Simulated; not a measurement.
## O_i (8-fold void) (+1) in a 54-atom cell of CaO (Fm-3m)

Wanted: the geometry of O_i (8-fold void) at charge +1 in CaO (Fm-3m), and the states that it brings. We take a cell of 54 host atoms with 1 O put in.

Method: plane-wave PAW DFT, r2SCAN and PBEsol; relaxation and single points of a defect supercell at fixed charge in a uniform background.

### Step 1. Starting point

The cell holds 55 atoms: 27 Ca and 28 O. Cell: a = 10.173 Å, b = 10.173 Å, c = 10.173 Å, α = 60.0°, β = 60.0°, γ = 60.0°. It derives from CaO (space group Fm-3m). Nearest the centre at fractional (0.083, 0.750, 0.750): O55 at 0.00 Å, O54 at 2.08 Å, Ca17 at 2.08 Å, Ca5 at 2.08 Å, O16 at 2.08 Å, O12 at 2.08 Å, Ca13 at 2.08 Å, Ca35 at 2.08 Å. The cell carries charge +1.

Known beforehand: the electronic dielectric constant, 3.85, and the static one, 16.67, computed on the host (DFPT, PBEsol, on the r2SCAN cell), and a cell off the functional's own equilibrium shifts the ionic part.

The cell's shortest repeat is 10.2 Å.

The total moment is held at 1 μB.

### Step 2. Relaxing the atoms, r2SCAN

Random displacements of about 0.05 Å break the site symmetry at the start, so that the relaxation can reach a distorted minimum if there is one. Forces are taken at one point at (¼, ¼, ¼). The cell holds 1 electron fewer than the neutral one, with a uniform background that keeps it neutral on the whole. The electron count is odd, so at least one spin is unpaired; this run locks the moment at 1 μB.

qp1_M1.relax/input.yaml

```yaml
crystal:
  lattice:
    - [0.0, 7.19307716, 7.19307716]
    - [7.19307716, 0.0, 7.19307716]
    - [7.19307716, 7.19307716, 0.0]
  atoms:
    - { symbol: Ca, position: [0.0, 0.0, 0.0] }
    - { symbol: O, position: [0.16666667, 0.16666667, 0.16666667] }
    - { symbol: Ca, position: [0.0, 0.0, 0.33333333] }
    - { symbol: O, position: [0.16666667, 0.16666667, 0.5] }
    - { symbol: Ca, position: [0.0, 0.0, 0.66666667] }
    - { symbol: O, position: [0.16666667, 0.16666667, 0.83333333] }
    - { symbol: Ca, position: [0.0, 0.33333333, 0.0] }
    - { symbol: O, position: [0.16666667, 0.5, 0.16666667] }
    - { symbol: Ca, position: [0.0, 0.33333333, 0.33333333] }
    - { symbol: O, position: [0.16666667, 0.5, 0.5] }
    - { symbol: Ca, position: [0.0, 0.33333333, 0.66666667] }
    - { symbol: O, position: [0.16666667, 0.5, 0.83333333] }
    - { symbol: Ca, position: [0.0, 0.66666667, 0.0] }
    - { symbol: O, position: [0.16666667, 0.83333333, 0.16666667] }
    - { symbol: Ca, position: [0.0, 0.66666667, 0.33333333] }
    - { symbol: O, position: [0.16666667, 0.83333333, 0.5] }
    - { symbol: Ca, position: [0.0, 0.66666667, 0.66666667] }
    - { symbol: O, position: [0.16666667, 0.83333333, 0.83333333] }
    - { symbol: Ca, position: [0.33333333, 0.0, 0.0] }
    - { symbol: O, position: [0.5, 0.16666667, 0.16666667] }
    - { symbol: Ca, position: [0.33333333, 0.0, 0.33333333] }
    - { symbol: O, position: [0.5, 0.16666667, 0.5] }
    - { symbol: Ca, position: [0.33333333, 0.0, 0.66666667] }
    - { symbol: O, position: [0.5, 0.16666667, 0.83333333] }
    - { symbol: Ca, position: [0.33333333, 0.33333333, 0.0] }
    - { symbol: O, position: [0.5, 0.5, 0.16666667] }
    - { symbol: Ca, position: [0.33333333, 0.33333333, 0.33333333] }
    - { symbol: O, position: [0.5, 0.5, 0.5] }
    - { symbol: Ca, position: [0.33333333, 0.33333333, 0.66666667] }
    - { symbol: O, position: [0.5, 0.5, 0.83333333] }
    - { symbol: Ca, position: [0.33333333, 0.66666667, 0.0] }
    - { symbol: O, position: [0.5, 0.83333333, 0.16666667] }
    - { symbol: Ca, position: [0.33333333, 0.66666667, 0.33333333] }
    - { symbol: O, position: [0.5, 0.83333333, 0.5] }
    - { symbol: Ca, position: [0.33333333, 0.66666667, 0.66666667] }
    - { symbol: O, position: [0.5, 0.83333333, 0.83333333] }
    - { symbol: Ca, position: [0.66666667, 0.0, 0.0] }
    - { symbol: O, position: [0.83333333, 0.16666667, 0.16666667] }
    - { symbol: Ca, position: [0.66666667, 0.0, 0.33333333] }
    - { symbol: O, position: [0.83333333, 0.16666667, 0.5] }
    - { symbol: Ca, position: [0.66666667, 0.0, 0.66666667] }
    - { symbol: O, position: [0.83333333, 0.16666667, 0.83333333] }
    - { symbol: Ca, position: [0.66666667, 0.33333333, 0.0] }
    - { symbol: O, position: [0.83333333, 0.5, 0.16666667] }
    - { symbol: Ca, position: [0.66666667, 0.33333333, 0.33333333] }
    - { symbol: O, position: [0.83333333, 0.5, 0.5] }
    - { symbol: Ca, position: [0.66666667, 0.33333333, 0.66666667] }
    - { symbol: O, position: [0.83333333, 0.5, 0.83333333] }
    - { symbol: Ca, position: [0.66666667, 0.66666667, 0.0] }
    - { symbol: O, position: [0.83333333, 0.83333333, 0.16666667] }
    - { symbol: Ca, position: [0.66666667, 0.66666667, 0.33333333] }
    - { symbol: O, position: [0.83333333, 0.83333333, 0.5] }
    - { symbol: Ca, position: [0.66666667, 0.66666667, 0.66666667] }
    - { symbol: O, position: [0.83333333, 0.83333333, 0.83333333] }
    - { symbol: O, position: [0.083333, 0.75, 0.75] }
  host:
    repeats: [3, 3, 3]
    atoms:
      - { symbol: Ca, position: [0.0, 0.0, 0.0] }
      - { symbol: O, position: [0.5, 0.5, 0.5] }
total_charge: 1
basis:
  ecutwfc: 500
  xc_grid: 2
hamiltonian:
  xc: r2scan
  pseudopotentials: { kind: paw, paw: { folder: soft_1 } }
kpoints:
  mp_grid: { grid: [1, 1, 1], shift: [0.25, 0.25, 0.25] }
magnetization:
  spin_polarized: true
  initial_magnetization: 1
  spin_locking: { lock_magnetization: hard }
scf:
  occupations: { method: fixed }
  max_iter: 60
output:
  forces: true
  charged_corrections:
    epsilon: 3.85
    static_epsilon: 16.67
    defect_position: [0.083333, 0.75, 0.75]
relax:
  f_tol: 0.02
  max_steps: 80
  random_displacement: { amplitude: 0.05, seed: 7814 }
checkpoint:
  write: "../qp1_M1.relax.run"
  compress: false
  write_wavefunctions: true
  write_every: 100000
```

Launch:

```bash
$ dft run input.yaml --threads 4 --pin off --max-ram 15073MiB --backend cpu --events-out ev --progress --plain --runs-dir out
```

Numbers of over 12 decimals in the logs are rounded to 6 here.

Output:

```text
[... repeated set-up lines and file paths are left out, and long positions are rounded to six places ...]
Warning: This run holds its total moment fixed (magnetization.spin_locking.lock_magnetization: hard) and mixes its density by anderson or broyden (scf.mixing.algorithm, typed or taken by auto). [...]
Engine: dft, aarch64-unknown-linux-gnu
Pseudopotentials: kind: paw
Pseudopotential: Ca, paw, valence charge 10, recommended cutoff 500 eV (meta_gga), soft_1/Ca.paw
Pseudopotential: O, paw, valence charge 6, recommended cutoff 500 eV (meta_gga), soft_1/O.paw
Functional definition: r2SCAN
  parameter k0 = 0.174
  parameter k1 = 0.065
  parameter a1 = 4.9479
  exchange = r2scan_x(k0 = k0, k1 = k1, a1 = a1)
  correlation = r2scan_c
Crystal: 55 atoms, lattice volume = 744.345 Å³
Basis set: ecut = 500 eV, 18883 PW (Γ), exchange–correlation on 150×150×150 points (8 copies of the dense FFT grid, shifted against one another)
Bands: 274, of which v1, the nominal top of the filled ones, is band 219 counted from 1 (218 counted from 0)
Symmetry: 1 space group operations
k-points: 1
Non-local potential: Ca, projectors of the file, l = 0: 3, l = 1: 2, l = 2: 2
Non-local potential: O, projectors of the file, l = 0: 2, l = 1: 2, l = 2: 1
PAW form: soft (Blöchl's): semilocal exchange-correlation on the pseudo side does not see the compensation charge
PAW frozen core: Ca, regenerated for the run's functional (the file was generated under x = pbe(κ = 0.804, μ = 0.219515), c = pbe(β = 0.066725))
PAW frozen core: O, regenerated for the run's functional (the file was generated under x = pbe(κ = 0.804, μ = 0.219515), c = pbe(β = 0.066725))
PAW one-centre angular grid: Ca, 302 points (default); XC on 160 Gauss nodes
PAW one-centre angular grid: O, 302 points (default); XC on 160 Gauss nodes
Initial density: superposition of atomic densities (chi_scale 0.1, normalization cell, long waves kept (reshape's long-wave potential 0.32 eV rms))
Starting moments: Σ|m| = 1 μB on 55 of 55 sites
Initial wavefunctions: pseudopotential atomic-orbital guess
Functional: x = r2scan, c = r2scan; τ floored in thin density (d = 2e-4 eV/Å³)
SCF iter   1: F=—  HF=-65218.730144 eV  |F-HF|=—  |Δ(HF+E_count)|=         —  Δρ=5.16e-2 (↑4.76e-2 ↓5.16e-2)  dr2=8.95e1  dr2_τ=4.93e-1  dr2_m=1.86e-1  M=1.000 μB ∫|m|=1.027 μB  β_m=1.20  ethr=3.10e-3  ⟨swp⟩=8.0  Hψ=2310  notcnv=0  defer=108
preconditioner: auto → Resta (q_TF=auto, 2.497 Å⁻¹)  ε∞=3.1  [insulator: Δε(μ)=0.157 eV  Ē_g=18.168 eV  n_scr=180 (ndim 8)  ℏωp=26.6 eV  f_vac=0.000  ε∞_Penn≈3.1]
spin=Collinear: Resta preconditioning applied to the charge; magnetization (m = ρ↑ − ρ↓) channel mixes plain (no charge-response kernel on spin).
SCF iter   2: F=—  HF=-65208.050498 eV  |F-HF|=—  |Δ(HF+E_count)|=    1.07e1  Δρ=2.44e-2 (↑2.44e-2 ↓2.26e-2)  dr2=1.52e1  dr2_τ=4.05e-1  dr2_m=4.64e-1  M=1.000 μB ∫|m|=1.833 μB  β_m=1.20  ethr=3.10e-3  ⟨swp⟩=4.5  Hψ=1160  notcnv=0  defer=108  κ⁻¹=1.0e0(r=1)
SCF iter   3: F=—  HF=-65207.662924 eV  |F-HF|=—  |Δ(HF+E_count)|=   3.88e-1  Δρ=1.58e-2 (↑1.50e-2 ↓1.58e-2)  dr2=7.84e0  dr2_τ=1.09e-1  dr2_m=4.24e-2  M=1.000 μB ∫|m|=2.250 μB  β_m=1.20  ethr=3.10e-3  ⟨swp⟩=2.0  Hψ=976  notcnv=0  defer=106  κ⁻¹=1.3e-1(r=2)
SCF iter   4: F=—  HF=-65208.017223 eV  |F-HF|=—  |Δ(HF+E_count)|=   3.54e-1  Δρ=1.02e-2 (↑1.02e-2 ↓1.01e-2)  dr2=3.34e0  dr2_τ=4.24e-2  dr2_m=2.12e-2  M=1.000 μB ∫|m|=2.461 μB  β_m=1.20  ethr=1.79e-3  ⟨swp⟩=3.0  Hψ=714  notcnv=0  defer=107  κ⁻¹=2.5e-2(r=3)
SCF iter   5: F=—  HF=-65208.755554 eV  |F-HF|=—  |Δ(HF+E_count)|=   7.38e-1  Δρ=5.71e-3 (↑5.06e-3 ↓5.71e-3)  dr2=7.20e-1  dr2_τ=1.46e-2  dr2_m=1.78e-2  M=1.000 μB ∫|m|=2.624 μB  β_m=1.20  ethr=7.64e-4  ⟨swp⟩=2.5  Hψ=921  notcnv=0  defer=105  κ⁻¹=7.7e-3(r=4)
SCF iter   6: F=—  HF=-65209.001416 eV  |F-HF|=—  |Δ(HF+E_count)|=   2.46e-1  Δρ=2.92e-3 (↑2.87e-3 ↓2.92e-3)  dr2=1.81e-1  dr2_τ=3.73e-3  dr2_m=5.90e-4  M=1.000 μB ∫|m|=2.655 μB  β_m=1.20  ethr=1.65e-4  ⟨swp⟩=3.5  Hψ=913  notcnv=0  defer=106  κ⁻¹=1.2e-3(r=5)
SCF iter   7: F=—  HF=-65209.049672 eV  |F-HF|=—  |Δ(HF+E_count)|=   4.83e-2  Δρ=1.65e-3 (↑1.63e-3 ↓1.65e-3)  dr2=4.47e-2  dr2_τ=1.14e-3  dr2_m=6.04e-4  M=1.000 μB ∫|m|=2.654 μB  β_m=1.20  ethr=4.14e-5  ⟨swp⟩=3.0  Hψ=829  notcnv=0  defer=106  κ⁻¹=2.6e-4(r=6)
SCF iter   8: F=—  HF=-65209.073390 eV  |F-HF|=—  |Δ(HF+E_count)|=   2.37e-2  Δρ=7.31e-4 (↑7.31e-4 ↓6.63e-4)  dr2=7.92e-3  dr2_τ=2.12e-4  dr2_m=4.40e-4  M=1.000 μB ∫|m|=2.647 μB  β_m=1.20  ethr=1.02e-5  ⟨swp⟩=3.0  Hψ=847  notcnv=0  defer=107  κ⁻¹=1.2e-4(r=7)
SCF iter   9: F=—  HF=-65209.080602 eV  |F-HF|=—  |Δ(HF+E_count)|=   7.21e-3  Δρ=4.64e-4 (↑3.54e-4 ↓4.64e-4)  dr2=2.14e-3  dr2_τ=8.06e-5  dr2_m=5.37e-4  M=1.000 μB ∫|m|=2.655 μB  β_m=1.20  ethr=1.81e-6  ⟨swp⟩=2.0  Hψ=953  notcnv=0  defer=107  κ⁻¹=2.1e-5(r=8)
SCF iter  10: F=—  HF=-65209.082326 eV  |F-HF|=—  |Δ(HF+E_count)|=   1.72e-3  Δρ=3.07e-4 (↑2.87e-4 ↓3.07e-4)  dr2=9.29e-4  dr2_τ=3.33e-5  dr2_m=2.75e-4  M=1.000 μB ∫|m|=2.658 μB  β_m=1.20  ethr=4.89e-7  ⟨swp⟩=2.0  Hψ=841  notcnv=0  defer=107  κ⁻¹=2.1e-5(r=8)
SCF iter  11: F=—  HF=-65209.084100 eV  |F-HF|=—  |Δ(HF+E_count)|=   1.77e-3  Δρ=2.20e-4 (↑2.20e-4 ↓2.01e-4)  dr2=6.59e-4  dr2_τ=1.32e-5  dr2_m=1.07e-4  M=1.000 μB ∫|m|=2.659 μB  β_m=1.20  ethr=2.13e-7  ⟨swp⟩=3.0  Hψ=920  notcnv=0  defer=107  κ⁻¹=2.1e-5(r=8)
SCF iter  12: F=—  HF=-65209.085812 eV  |F-HF|=—  |Δ(HF+E_count)|=   1.71e-3  Δρ=1.54e-4 (↑1.54e-4 ↓1.14e-4)  dr2=2.48e-4  dr2_τ=3.87e-6  dr2_m=4.43e-5  M=1.000 μB ∫|m|=2.658 μB  β_m=1.20  ethr=1.51e-7  ⟨swp⟩=3.0  Hψ=1000  notcnv=0  defer=107  κ⁻¹=2.2e-5(r=8)
SCF iter  13: F=—  HF=-65209.087188 eV  |F-HF|=—  |Δ(HF+E_count)|=   1.38e-3  Δρ=1.01e-4 (↑1.01e-4 ↓8.10e-5)  dr2=1.39e-4  dr2_τ=2.13e-6  dr2_m=1.93e-5  M=1.000 μB ∫|m|=2.656 μB  β_m=1.20  ethr=5.67e-8  ⟨swp⟩=3.0  Hψ=1006  notcnv=0  defer=107  κ⁻¹=5.0e-5(r=8)
SCF iter  14: F=—  HF=-65209.087582 eV  |F-HF|=—  |Δ(HF+E_count)|=   3.94e-4  Δρ=8.42e-5 (↑8.42e-5 ↓6.72e-5)  dr2=9.50e-5  dr2_τ=1.69e-6  dr2_m=1.10e-5  M=1.000 μB ∫|m|=2.654 μB  β_m=1.20  ethr=3.17e-8  ⟨swp⟩=3.0  Hψ=1000  notcnv=0  defer=107  κ⁻¹=7.2e-5(r=8)
SCF iter  15: F=—  HF=-65209.087999 eV  |F-HF|=—  |Δ(HF+E_count)|=   4.17e-4  Δρ=5.05e-5 (↑5.05e-5 ↓5.01e-5)  dr2=3.60e-5  dr2_τ=8.35e-7  dr2_m=5.36e-6  M=1.000 μB ∫|m|=2.651 μB  β_m=1.20  ethr=2.17e-8  ⟨swp⟩=3.0  Hψ=1041  notcnv=0  defer=107  κ⁻¹=7.8e-5(r=8)
[...]
SCF iter   3: F=—  HF=-65212.550581 eV  |F-HF|=—  |Δ(HF+E_count)|=   1.82e-5  Δρ=1.60e-4 (↑9.06e-5 ↓1.60e-4)  dr2=4.83e-4  dr2_τ=5.69e-6  dr2_m=2.32e-5  M=1.000 μB ∫|m|=1.192 μB  β_m=1.20  ethr=1.21e-7  ⟨swp⟩=2.0  Hψ=829  notcnv=0  defer=102  κ⁻¹=5.3e-2(r=2)
SCF iter   4: F=—  HF=-65212.550562 eV  |F-HF|=—  |Δ(HF+E_count)|=   1.87e-5  Δρ=1.68e-4 (↑7.58e-5 ↓1.68e-4)  dr2=2.73e-4  dr2_τ=7.67e-6  dr2_m=5.60e-5  M=1.000 μB ∫|m|=1.193 μB  β_m=1.20  ethr=1.10e-7  ⟨swp⟩=2.0  Hψ=718  notcnv=0  defer=98  κ⁻¹=3.7e-2(r=3)
SCF iter   5: F=—  HF=-65212.550574 eV  |F-HF|=—  |Δ(HF+E_count)|=   1.15e-5  Δρ=2.69e-4 (↑4.02e-5 ↓2.69e-4)  dr2=8.47e-4  dr2_τ=1.44e-5  dr2_m=1.16e-4  M=1.000 μB ∫|m|=1.193 μB  β_m=1.20  ethr=6.25e-8  ⟨swp⟩=2.0  Hψ=671  notcnv=0  defer=98  κ⁻¹=5.5e-3(r=4)
SCF iter   6: F=—  HF=-65212.550521 eV  |F-HF|=—  |Δ(HF+E_count)|=   5.24e-5  Δρ=4.23e-5 (↑1.89e-5 ↓4.23e-5)  dr2=2.26e-5  dr2_τ=5.02e-7  dr2_m=2.51e-6  M=1.000 μB ∫|m|=1.192 μB  β_m=1.20  ethr=6.25e-8  ⟨swp⟩=2.0  Hψ=721  notcnv=0  defer=98  κ⁻¹=7.2e-4(r=5)
SCF iter   7: F=—  HF=-65212.552008 eV  |F-HF|=—  |Δ(HF+E_count)|=   1.49e-3  Δρ=9.80e-6 (↑9.44e-6 ↓9.80e-6)  dr2=1.58e-6  dr2_τ=4.88e-8  dr2_m=1.58e-8  M=1.000 μB ∫|m|=1.192 μB  β_m=1.20  ethr=5.17e-9  ⟨swp⟩=2.0  Hψ=762  notcnv=0  defer=98  κ⁻¹=9.0e-5(r=6)
SCF iter   8: F=—  HF=-65212.552008 eV  |F-HF|=—  |Δ(HF+E_count)|=   3.66e-8  Δρ=3.68e-6 (↑3.68e-6 ↓3.57e-6)  dr2=1.74e-7  dr2_τ=5.68e-9  dr2_m=5.94e-9  M=1.000 μB ∫|m|=1.192 μB  β_m=1.20  ethr=3.61e-10  ⟨swp⟩=2.0  Hψ=885  notcnv=0  defer=98  κ⁻¹=2.3e-5(r=7)
SCF iter   9: F=-65212.552008 eV  HF=-65212.552008 eV  |F-HF|=2.21e-8  |Δ(HF+E_count)|=   5.72e-8  Δρ=2.38e-6 (↑2.15e-6 ↓2.38e-6)  dr2=5.88e-8  dr2_τ=1.47e-9  dr2_m=5.50e-10  M=1.000 μB ∫|m|=1.192 μB  ethr=2.29e-11  ⟨swp⟩=3.0  Hψ=1430  notcnv=0
SCF 25 converged in 9 iterations: F = -65212.552008 eV  dr2 = 5.88e-8
relax step  25: F+E_penalty+E_count = -65212.55200792 eV  Δ(F+E_penalty+E_count) = -2.712e-4 eV  max|allowed force component| = 1.978e-2 eV/Å  Δτ_max = 0.0072 Å  (9 SCF iters, accepted)
NSCF: frozen V_eff on 1 k-points
the band table was solved once a step of the walk had ended and its energy, with any forces and stress, was formed, with the checks that follow a solve (2486 applications of the Hamiltonian). They found nothing against the state; [...]
iter 1 solved again at ethr=1.34e-11 eV; its pass at ethr=3.10e-3 eV (dr2=5.85e-8 eV) is discarded
SCF iter   1: F=—  HF=-65212.552008 eV  |F-HF|=—  |Δ(HF+E_count)|=         —  Δρ=2.38e-6 (↑2.15e-6 ↓2.38e-6)  dr2=5.88e-8  dr2_τ=1.47e-9  dr2_m=5.51e-10  M=1.000 μB ∫|m|=1.192 μB  β_m=1.20  ethr=1.34e-11  ⟨swp⟩=1.0  Hψ=1528  notcnv=0
SCF iter   2: F=-65212.552008 eV  HF=-65212.552008 eV  |F-HF|=1.65e-8  |Δ(HF+E_count)|=   1.22e-8  Δρ=1.77e-6 (↑1.63e-6 ↓1.77e-6)  dr2=3.24e-8  dr2_τ=8.46e-10  dr2_m=2.37e-10  M=1.000 μB ∫|m|=1.192 μB  ethr=1.34e-11  ⟨swp⟩=2.0  Hψ=993  notcnv=0
SCF 26 converged in 2 iterations: F = -65212.552008 eV  dr2 = 3.24e-8
NSCF: frozen V_eff on 1 k-points
the band table was solved once a step of the walk had ended and its energy, with any forces and stress, was formed, with the checks that follow a solve (1769 applications of the Hamiltonian). They found nothing against the state; [...]
SCF converged after 2 iterations
Stability not checked: this state was not tested for a lower state beside it, because the mixer in use, unlike msr1, does not test its closes by its own steps (another_mixer; see scf.mixing.algorithm and scf.lower_state_search)
Magnetization: 1.0000 μB (219.0000 up, 218.0000 down)
Absolute magnetization: 1.1948 μB (∫|ρ↑−ρ↓|, with the PAW one-centre terms)
Spin contamination: 0.0022 ħ² per cell (⟨S²⟩ above its minimum at these occupations)
Per-site moments (μB) at R_I (Å): [(-0.000832468, 0.986475), (0.016446, 0.985684), (-0.000657905, 0.981235), [... 52 left out ...]
Free energy (F): -65212.552008 eV
Harris-Foulkes:  -65212.552008 eV  (|F-HF|=1.65e-8)
Internal energy: -65212.552008 eV  (E = F + TS)
E sigma→0 (E₀):  -65212.552008 eV
Fermi energy:    7.455574 (↑ 7.437464, ↓ 7.455574) eV
--- Per-component energies (eV) ---
  E_band       = -3027.099445
  E_kinetic    = 11687.868032
  E_local      = -24258.988676  (includes V_loc(G=0)·N_el)
  E_nonlocal   = 3867.861543
  E_hartree    = 8060.226729
  E_xc         = -5468.116183
  E_vxc        = -7787.658906  (∫ρ·V_xc dr)
  E_paw        = -28130.071934  (= ΣΔE_a)
  E_vpaw       = -3135.277531  (= ΣTr[D̂ρ^β])
  E_aug_tail   = 0.007467  (compensation charges beyond the density's cutoff)
  E_vtau       = 478.635464  (kinetic-family band-sum trace: ∫τ·v_τ [+ j·A + Jᵃ·Aᵃ] dr)
  E_ewald      = -30964.486665
  E_core_change = -6.852321  (= ΣΔE_core)
  E_smearing   = -0.000000  (= −TS)
  E_closure    = -0.000000  (closes the sum)
  E_deformation_potential = 19.451872  (in the stress; not in F)
  Σ components = -65212.552008   (vs F -65212.552008, Δ=0.00e0)
--- Forces (eV/Å), atoms counted from 1 ---
  atom   1  Ca     0.01197558    -0.00307196     0.00479403
  atom   2  O     -0.00250193     0.00653642    -0.00479385
  [... 2 atoms left out ...]
  atom   5  Ca    -0.00639654    -0.00462026    -0.01307739
  [... 6 atoms left out ...]
  atom  12  O     -0.00310655    -0.00243665     0.00385406
  atom  13  Ca    -0.01191233     0.00108755    -0.01164127
  [... 2 atoms left out ...]
  atom  16  O     -0.00800878     0.00328939     0.00315892
  atom  17  Ca     0.01914081     0.01097016     0.00047231
  atom  18  O      0.00399397     0.00905618     0.00389191
  [... 16 atoms left out ...]
  atom  35  Ca    -0.00397396    -0.00189234    -0.00869617
  [... 12 atoms left out ...]
  atom  48  O      0.00184615    -0.00773334    -0.00609761
  [... 5 atoms left out ...]
  atom  54  O     -0.01337032    -0.00129146     0.01858252
  atom  55  O      0.01469551     0.00009175    -0.01817356
  max |Σ_I F_I| component: 2.31e-2 eV/Å
--- Charged-cell corrections in eV (Makov–Payne, q = +1.000 e, ε = 16.670) ---
  F (periodic)     = -65212.552008  (uncorrected; the corrections below are reported, never added to it)
  E_corr1          = +0.137647  (monopole, q²α_M/2εL)
  F Makov-Payne    = -65212.414361  (F + E_corr1; no measured alignment; for a localised charge, not one spread in a band: unchecked)
  no potential alignment in this run, which stands beside a crystal: run the host's input off dft write-host-input, and read the two finished runs by dft place-levels (neither reads a slab, a wire or a sheet, whose cell leaves a vacuum)
--- Band table (eV) ---
  k-point 0 ↑: bands = ["-31.6390", "-31.6357", "-31.4465", "-31.4218", [... 266 left out ...] "15.9964", "16.0162", "16.0366", "16.0525"]
  k-point 0 ↓: bands = ["-31.6415", "-31.6382", "-31.4477", "-31.4230", [... 266 left out ...] "16.0047", "16.0281", "16.0424", "16.0570"]
--- Relaxed structure (25 steps of the walk, 22 accepted, 0 SCFs on fresh bases) ---
  F+E_penalty+E_count = -65212.55200792 eV   max|allowed force component| = 1.978e-2 eV/Å
  atoms:
    - { symbol: Ca, position: [0.005650, -0.001075, -0.001805] }
    - { symbol: O, position: [0.172006, 0.166103, 0.164514] }
    [... 2 atoms left out ...]
    - { symbol: Ca, position: [0.019725, 0.015894, 0.649482] }
    [... 6 atoms left out ...]
    - { symbol: O, position: [0.172191, 0.496816, 0.829951] }
    - { symbol: Ca, position: [0.002475, 0.667067, -0.005013] }
    [... 2 atoms left out ...]
    - { symbol: O, position: [0.176595, 0.832129, 0.493186] }
    - { symbol: Ca, position: [0.020379, 0.648229, 0.650025] }
    - { symbol: O, position: [0.171784, 0.834972, 0.829507] }
    [... 16 atoms left out ...]
    - { symbol: Ca, position: [0.337316, 0.666664, 0.663219] }
    [... 12 atoms left out ...]
    - { symbol: O, position: [0.838824, 0.498916, 0.831188] }
    [... 5 atoms left out ...]
    - { symbol: O, position: [0.770829, 0.831940, 0.899151] }
    - { symbol: O, position: [-0.093415, 0.832112, 0.763127] }
```

The job ended after 16 min (4 threads of Arm Neoverse V1, shared host; peak memory 3.2 GiB; 65 min of CPU time).

[end of part 1 of 2]

[Logs are printed without paths, hosts, clocks, repeated set-up lines and the standing remarks that a program may print on its own settings, such as how far it seeks lower states.]

[Hosts, paths, dates, database ids (printed as entryN), source tags and the programs' standing remarks are cut or masked in the printed files.]

[A defect's name tells the site on which it was built; relaxed atoms can leave that site.]

[For some hosts the program warned that the k-mesh of the response run may be too coarse for force constants and the static dielectric constant; such warnings are not shown here.]
